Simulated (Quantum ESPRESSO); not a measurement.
# Grüneisen parameters and expansion of GaP (F-43m), part 3 of 8

Wanted: mode Grüneisen parameters of GaP and a free-energy fit over volumes.

Experimental results on record:
- volume expansion coefficient 15.9 1e-6/K, heat capacity C_P per formula unit 44.2 J/mol/K and bulk modulus 88.7 GPa near room temperature (given in “High-Throughput Prediction of Finite-Temperature Properties using the Quasi-Harmonic Approximation”, 2016, arXiv:1603.06924)

Quantum ESPRESSO 7.5; DFT PBE, scalar-relativistic, plane waves, GBRV ultrasoft pseudopotentials.

So far, gap on the k-mesh (eV): step 2 (a first coarse run) 1.66; step 3 (relaxation) 1.60.

### 4. Self-consistent run

A tight ground state at this cell gives the energy of this member; its pressure is the stress at this cutoff, which can carry an offset from the finite basis.

scf.in

```
 &control
    calculation='scf',
    prefix='x',
    outdir='./tmp',
    pseudo_dir='./pseudo',
    tprnfor=.true.,
    tstress=.true.,
 /
 &system
    ibrav=0,
    nat=2,
    ntyp=2,
    ecutwfc=45.0,
    ecutrho=270.0,
    occupations='fixed',
    nbnd=14,
 /
 &electrons
    conv_thr=1.0d-12,
    mixing_beta=0.7,
    electron_maxstep=100,
 /
ATOMIC_SPECIES
 Ga     69.7230  Ga.upf
 P      30.9738  P.upf
CELL_PARAMETERS angstrom
     0.000000000    2.747473749    2.747473749
     2.747473749    0.000000000    2.747473749
     2.747473749    2.747473749    0.000000000
ATOMIC_POSITIONS crystal
 Ga     0.000000000   0.000000000   0.000000000
 P      0.250000000   0.250000000   0.250000000
K_POINTS automatic
 8 8 8 0 0 0
```

On the command line:

```console
OMP_NUM_THREADS=1 mpirun -n 8 pw.x -nk 8 -in scf.in > scf.out
```

The program printed:

```text
[banner, memory and clock lines left out]
Program PWSCF v.7.5

     Message from routine setup:
     using ibrav=0 with symmetry is DISCOURAGED, use correct ibrav instead

     G-vector sticks info

     bravais-lattice index     =            0
     lattice parameter (alat)  =       7.3426  a.u.
     unit-cell volume          =     279.9157 (a.u.)^3
     number of atoms/cell      =            2
     number of atomic types    =            2
     number of electrons       =        24.00
     number of Kohn-Sham states=           14
     kinetic-energy cutoff     =      45.0000  Ry
     charge density cutoff     =     270.0000  Ry
     scf convergence threshold =      1.0E-12
     mixing beta               =       0.7000
     number of iterations used =            8  plain     mixing
     Exchange-correlation=  SLA  PW   PBX  PBC
                           (   1   4   3   4   0   0   0)

     celldm(1)=   7.342559  celldm(2)=   0.000000  celldm(3)=   0.000000
     celldm(4)=   0.000000  celldm(5)=   0.000000  celldm(6)=   0.000000

     crystal axes: (cart. coord. in units of alat)
               a(1) = (   0.000000   0.707107   0.707107 )
               a(2) = (   0.707107   0.000000   0.707107 )
               a(3) = (   0.707107   0.707107   0.000000 )

     reciprocal axes: (cart. coord. in units 2 pi/alat)
               b(1) = ( -0.707107  0.707107  0.707107 )
               b(2) = (  0.707107 -0.707107  0.707107 )
               b(3) = (  0.707107  0.707107 -0.707107 )

     PseudoPot. # 1 for Ga read from file:
     ./pseudo/Ga.upf
     Pseudo is Ultrasoft + core correction, Zval = 19.0
     Using radial grid of  871 points,  6 beta functions with:
                l(1) =   0
                l(2) =   0
                l(3) =   1
                l(4) =   1
                l(5) =   2
                l(6) =   2
     Q(r) pseudized with  8 coefficients,  rinner =    1.250   1.250   1.250
                                                       1.250   1.250

     PseudoPot. # 2 for P  read from file:
     ./pseudo/P.upf
     Pseudo is Ultrasoft + core correction, Zval =  5.0
     Using radial grid of  903 points,  6 beta functions with:
                l(1) =   0
                l(2) =   0
                l(3) =   1
                l(4) =   1
                l(5) =   2
                l(6) =   2
     Q(r) pseudized with  8 coefficients,  rinner =    1.300   1.300   1.300
                                                       1.300   1.300

     atomic species   valence    mass     pseudopotential
     Ga               19.00    69.72300     Ga( 1.00)
     P                 5.00    30.97380     P ( 1.00)

     24 Sym. Ops. (no inversion) found

   Cartesian axes

     site n.     atom                  positions (alat units)
         1        Ga     tau(   1) = (   0.0000000   0.0000000   0.0000000  )
         2        P      tau(   2) = (   0.3535534   0.3535534   0.3535534  )

     number of k points=    29
                       cart. coord. in units 2pi/alat
        k(    1) = (   0.0000000   0.0000000   0.0000000), wk =   0.0039062
        k(    2) = (   0.0883883   0.0883883  -0.0883883), wk =   0.0312500
        k(    3) = (   0.1767767   0.1767767  -0.1767767), wk =   0.0312500
        k(    4) = (   0.2651650   0.2651650  -0.2651650), wk =   0.0312500
        k(    5) = (  -0.3535534  -0.3535534   0.3535534), wk =   0.0156250
        k(    6) = (   0.1767767   0.0000000   0.0000000), wk =   0.0234375
        k(    7) = (   0.2651650   0.0883883  -0.0883883), wk =   0.0937500
        k(    8) = (   0.3535534   0.1767767  -0.1767767), wk =   0.0937500
        k(    9) = (  -0.2651650  -0.4419417   0.4419417), wk =   0.0937500
        k(   10) = (  -0.1767767  -0.3535534   0.3535534), wk =   0.0937500
        k(   11) = (  -0.0883883  -0.2651650   0.2651650), wk =   0.0937500
        k(   12) = (   0.0000000  -0.1767767   0.1767767), wk =   0.0468750
        k(   13) = (   0.3535534   0.0000000   0.0000000), wk =   0.0234375
        k(   14) = (   0.4419417   0.0883883  -0.0883883), wk =   0.0937500
        k(   15) = (  -0.1767767  -0.5303301   0.5303301), wk =   0.0937500
        k(   16) = (  -0.0883883  -0.4419417   0.4419417), wk =   0.0937500
[...]
k(   22) = (   0.3535534   0.1767767   0.0000000), wk =   0.0937500
        k(   23) = (  -0.2651650  -0.4419417   0.6187184), wk =   0.1875000
        k(   24) = (  -0.1767767  -0.3535534   0.5303301), wk =   0.0937500
        k(   25) = (  -0.1767767  -0.5303301   0.7071068), wk =   0.0937500
        k(   26) = (  -0.0883883  -0.4419417   0.6187184), wk =   0.1875000
        k(   27) = (   0.0000000  -0.3535534   0.5303301), wk =   0.0937500
        k(   28) = (  -0.7071068   0.1767767  -0.0000000), wk =   0.0468750
        k(   29) = (  -0.7071068   0.3535534   0.0000000), wk =   0.0234375

     Dense  grid:    20875 G-vectors     FFT dimensions: (  40,  40,  40)

     Smooth grid:    11527 G-vectors     FFT dimensions: (  32,  32,  32)

     Initial potential from superposition of free atoms

     starting charge      22.9998, renormalised to      24.0000
     Starting wfcs are   16 randomized atomic wfcs

     per-process dynamical memory:    26.4 Mb

     Self-consistent Calculation

     iteration #  1     ecut=    45.00 Ry     beta= 0.70
     Davidson diagonalization with overlap
     ethr =  1.00E-02,  avg # of iterations =  3.1

     total energy              =    -426.36133677 Ry
     estimated scf accuracy    <       6.91469403 Ry

     iteration #  2     ecut=    45.00 Ry     beta= 0.70
     Davidson diagonalization with overlap
     ethr =  1.00E-02,  avg # of iterations =  3.1

     total energy              =    -430.17997349 Ry
     estimated scf accuracy    <       6.89093868 Ry

     iteration #  3     ecut=    45.00 Ry     beta= 0.70
     Davidson diagonalization with overlap
     ethr =  1.00E-02,  avg # of iterations =  2.3

     total energy              =    -430.93566607 Ry
     estimated scf accuracy    <       0.45999541 Ry

     iteration #  4     ecut=    45.00 Ry     beta= 0.70
     Davidson diagonalization with overlap
     ethr =  1.92E-03,  avg # of iterations =  2.0

     total energy              =    -430.89775766 Ry
     estimated scf accuracy    <       0.12531806 Ry

     iteration #  5     ecut=    45.00 Ry     beta= 0.70
     Davidson diagonalization with overlap
     ethr =  5.22E-04,  avg # of iterations =  2.0

     total energy              =    -430.92173291 Ry
     estimated scf accuracy    <       0.00181975 Ry

     iteration #  6     ecut=    45.00 Ry     beta= 0.70
     Davidson diagonalization with overlap
[...]
estimated scf accuracy    <       0.00000002 Ry

     iteration # 13     ecut=    45.00 Ry     beta= 0.70
     Davidson diagonalization with overlap
     ethr =  1.23E-11,  avg # of iterations =  1.0

     total energy              =    -430.92287757 Ry
     estimated scf accuracy    <       0.00000001 Ry

     iteration # 14     ecut=    45.00 Ry     beta= 0.70
     Davidson diagonalization with overlap
     ethr =  1.23E-11,  avg # of iterations =  1.0

     total energy              =    -430.92287757 Ry
     estimated scf accuracy    <          9.2E-09 Ry

     iteration # 15     ecut=    45.00 Ry     beta= 0.70
     Davidson diagonalization with overlap
     ethr =  1.23E-11,  avg # of iterations =  1.0

     total energy              =    -430.92287757 Ry
     estimated scf accuracy    <       0.00000001 Ry

     iteration # 16     ecut=    45.00 Ry     beta= 0.70
     Davidson diagonalization with overlap
     ethr =  1.23E-11,  avg # of iterations =  2.3

     total energy              =    -430.92287757 Ry
     estimated scf accuracy    <          3.8E-11 Ry

     iteration # 17     ecut=    45.00 Ry     beta= 0.70
     Davidson diagonalization with overlap
     ethr =  1.59E-13,  avg # of iterations =  4.0

     total energy              =    -430.92287757 Ry
     estimated scf accuracy    <          4.4E-10 Ry

     iteration # 18     ecut=    45.00 Ry     beta= 0.70
     Davidson diagonalization with overlap
     ethr =  1.59E-13,  avg # of iterations =  2.4

     total energy              =    -430.92287757 Ry
     estimated scf accuracy    <          8.1E-11 Ry

     iteration # 19     ecut=    45.00 Ry     beta= 0.70
     Davidson diagonalization with overlap
     ethr =  1.59E-13,  avg # of iterations =  2.2

     End of self-consistent calculation

          k = 0.0000 0.0000 0.0000 (  1411 PWs)   bands (ev):

   -86.5943 -86.5943 -86.5943  -7.0356  -7.0356  -7.0356  -6.9423  -6.9423
    -4.9102   7.4047   7.4047   7.4047   9.0291  11.3010

          k = 0.0884 0.0884-0.0884 (  1423 PWs)   bands (ev):

   -86.5945 -86.5945 -86.5943  -7.0484  -7.0312  -7.0312  -6.9424  -6.9424
    -4.7135   5.7802   7.1841   7.1841   9.7198  11.6393

          k = 0.1768 0.1768-0.1768 (  1411 PWs)   bands (ev):

   -86.5944 -86.5944 -86.5940  -7.0765  -7.0218  -7.0218  -6.9411  -6.9411
    -4.1568   3.5840   6.7657   6.7657   9.4773  12.1371

          k = 0.2652 0.2652-0.2652 (  1423 PWs)   bands (ev):

   -86.5946 -86.5944 -86.5944  -7.1021  -7.0146  -7.0146  -6.9376  -6.9376
    -3.3847   1.7442   6.4401   6.4401   9.1323  12.1944

          k =-0.3536-0.3536 0.3536 (  1458 PWs)   bands (ev):

   -86.5951 -86.5947 -86.5947  -7.1122  -7.0124  -7.0124  -6.9354  -6.9354
    -2.9171   0.9103   6.3226   6.3226   9.0051  12.1301

          k = 0.1768 0.0000 0.0000 (  1427 PWs)   bands (ev):

   -86.5946 -86.5946 -86.5943  -7.0566  -7.0270  -7.0270  -6.9461  -6.9394
    -4.6481   5.8353   6.7834   6.7834  10.2813  10.8524

          k = 0.2652 0.0884-0.0884 (  1420 PWs)   bands (ev):

   -86.5945 -86.5944 -86.5943  -7.0790  -7.0191  -7.0172  -6.9489  -6.9366
    -4.2100   4.1523   6.3121   6.3348  10.2939  11.2533

          k = 0.3536 0.1768-0.1768 (  1424 PWs)   bands (ev):

   -86.5945 -86.5944 -86.5944  -7.1013  -7.0128  -7.0090  -6.9472  -6.9339
    -3.4916   2.3024   5.7726   6.0297  10.0715  11.8068

          k =-0.2652-0.4419 0.4419 (  1435 PWs)   bands (ev):

   -86.5947 -86.5945 -86.5945  -7.1136  -7.0101  -7.0062  -6.9417  -6.9342
    -2.8391   1.0932   5.3507   6.0221   9.9205  11.8873

          k =-0.1768-0.3536 0.3536 (  1429 PWs)   bands (ev):

   -86.5946 -86.5944 -86.5944  -7.1098  -7.0105  -7.0085  -6.9392  -6.9378
    -3.0077   1.3799   5.2039   6.2820   9.9828  12.0789

          k =-0.0884-0.2652 0.2652 (  1417 PWs)   bands (ev):

   -86.5944 -86.5943 -86.5943  -7.0914  -7.0161  -7.0143  -6.9444  -6.9379
    -3.7536   2.8860   5.4073   6.7251  10.2289  12.3055

          k = 0.0000-0.1768 0.1768 (  1406 PWs)   bands (ev):

   -86.5943 -86.5943 -86.5941  -7.0666  -7.0262  -7.0222  -6.9450  -6.9397
    -4.3960   4.6491   6.1086   7.1435  10.3020  11.6907

          k = 0.3536 0.0000 0.0000 (  1427 PWs)   bands (ev):

   -86.5945 -86.5945 -86.5945  -7.0989  -7.0058  -7.0058  -6.9572  -6.9322
    -3.9019   3.7465   5.7809   5.7809   9.6115  11.0724

          k = 0.4419 0.0884-0.0884 (  1423 PWs)   bands (ev):

   -86.5945 -86.5943 -86.5943  -7.1164  -6.9982  -6.9958  -6.9603  -6.9292
    -3.2895   2.5005   5.0787   5.4567   9.7436  11.0328

          k =-0.1768-0.5303 0.5303 (  1427 PWs)   bands (ev):

   -86.5945 -86.5944 -86.5944  -7.1235  -6.9991  -6.9919  -6.9558  -6.9305
    -2.6015   1.3729   4.2697   5.4401   9.8757  12.2697

          k =-0.0884-0.4419 0.4419 (  1432 PWs)   bands (ev):

   -86.5947 -86.5945 -86.5944  -7.1195  -7.0035  -6.9947  -6.9475  -6.9372
    -2.4808   1.2149   3.8457   5.7323  10.1261  12.9724

          k = 0.0000-0.3536 0.3536 (  1428 PWs)   bands (ev):

[...]
k = 0.5303-0.0000 0.0000 (  1419 PWs)   bands (ev):

[...]
k =-0.0884-0.6187 0.6187 (  1430 PWs)   bands (ev):

[...]
k = 0.0000-0.5303 0.5303 (  1422 PWs)   bands (ev):

[...]
k =-0.7071 0.0000 0.0000 (  1428 PWs)   bands (ev):

[...]
k = 0.3536 0.1768 0.0000 (  1421 PWs)   bands (ev):

   -86.5945 -86.5943 -86.5943  -7.0987  -7.0106  -7.0069  -6.9522  -6.9339
[...]
k =-0.2652-0.4419 0.6187 (  1430 PWs)   bands (ev):

   -86.5947 -86.5945 -86.5943  -7.1134  -7.0071  -6.9984  -6.9502  -6.9339
[...]
k =-0.1768-0.3536 0.5303 (  1440 PWs)   bands (ev):

   -86.5948 -86.5946 -86.5945  -7.1188  -7.0065  -6.9954  -6.9469  -6.9355
[...]
k =-0.1768-0.5303 0.7071 (  1436 PWs)   bands (ev):

   -86.5947 -86.5946 -86.5944  -7.1276  -6.9943  -6.9862  -6.9621  -6.9285
    -2.6727   1.6567   4.4422   5.0001  10.2428  10.8647

          k =-0.0884-0.4419 0.6187 (  1428 PWs)   bands (ev):

   -86.5946 -86.5944 -86.5943  -7.1282  -6.9981  -6.9830  -6.9572  -6.9323
    -2.1743   1.0811   3.8106   4.8215  10.6273  12.2298

          k = 0.0000-0.3536 0.5303 (  1437 PWs)   bands (ev):

   -86.5947 -86.5945 -86.5945  -7.1223  -7.0033  -6.9873  -6.9518  -6.9361
    -2.3493   1.2764   3.6633   5.1666  10.9942  12.8339

          k =-0.7071 0.1768-0.0000 (  1424 PWs)   bands (ev):

   -86.5945 -86.5944 -86.5943  -7.1386  -6.9863  -6.9787  -6.9652  -6.9269
    -2.0072   0.8545   4.3437   4.4196  10.1988  10.3367

          k =-0.7071 0.3536 0.0000 (  1424 PWs)   bands (ev):

   -86.5945 -86.5944 -86.5944  -7.1287  -6.9995  -6.9796  -6.9563  -6.9341
    -1.9647   0.9592   3.9467   4.1038  12.1022  12.1608

     highest occupied, lowest unoccupied level (ev):     7.4047    9.0051

!    total energy              =    -430.92287757 Ry
     estimated scf accuracy    <          3.8E-13 Ry

     The total energy is the sum of the following terms:
     one-electron contribution =    -399.02732541 Ry
     hartree contribution      =     207.69057596 Ry
     xc contribution           =     -54.48071400 Ry
     ewald contribution        =    -185.10541412 Ry

     convergence has been achieved in  19 iterations

     Forces acting on atoms (cartesian axes, Ry/au):

     atom    1 type  1   force =     0.00000000    0.00000000   -0.00000000
     atom    2 type  2   force =    -0.00000000   -0.00000000    0.00000000

     Total force =     0.000000     Total SCF correction =     0.000000

     Computing stress (Cartesian axis) and pressure

          total   stress  (Ry/bohr**3)                   (kbar)     P=        0.36
   0.00000246  -0.00000000  -0.00000000            0.36       -0.00       -0.00
  -0.00000000   0.00000246  -0.00000000           -0.00        0.36       -0.00
  -0.00000000  -0.00000000   0.00000246           -0.00       -0.00        0.36

     XML data file, charge density, pseudopotentials, collected wavefunctions
```

The job ended after 4.6 s (8 MPI ranks of Arm Neoverse V1, shared host).

This step gave:

| Item | Value |
| --- | --- |
| pressure | 0.036 GPa |

On a basis chosen for the relaxed cell the pressure is 0.036 GPa, small enough for phonons.

(Part 3 of 8 ends here.)

[Logs are printed without paths, hosts, clocks, repeated set-up lines and the standing remarks that a program may print on its own settings, such as how far it seeks lower states.]

[Hosts, paths, dates, database ids (printed as entryN), source tags and the programs' standing remarks are cut or masked in the printed files.]

[A step with changed settings may run another functional than the one named; its input shows which.]

[Of the runs on displaced cells, only some may be shown.]
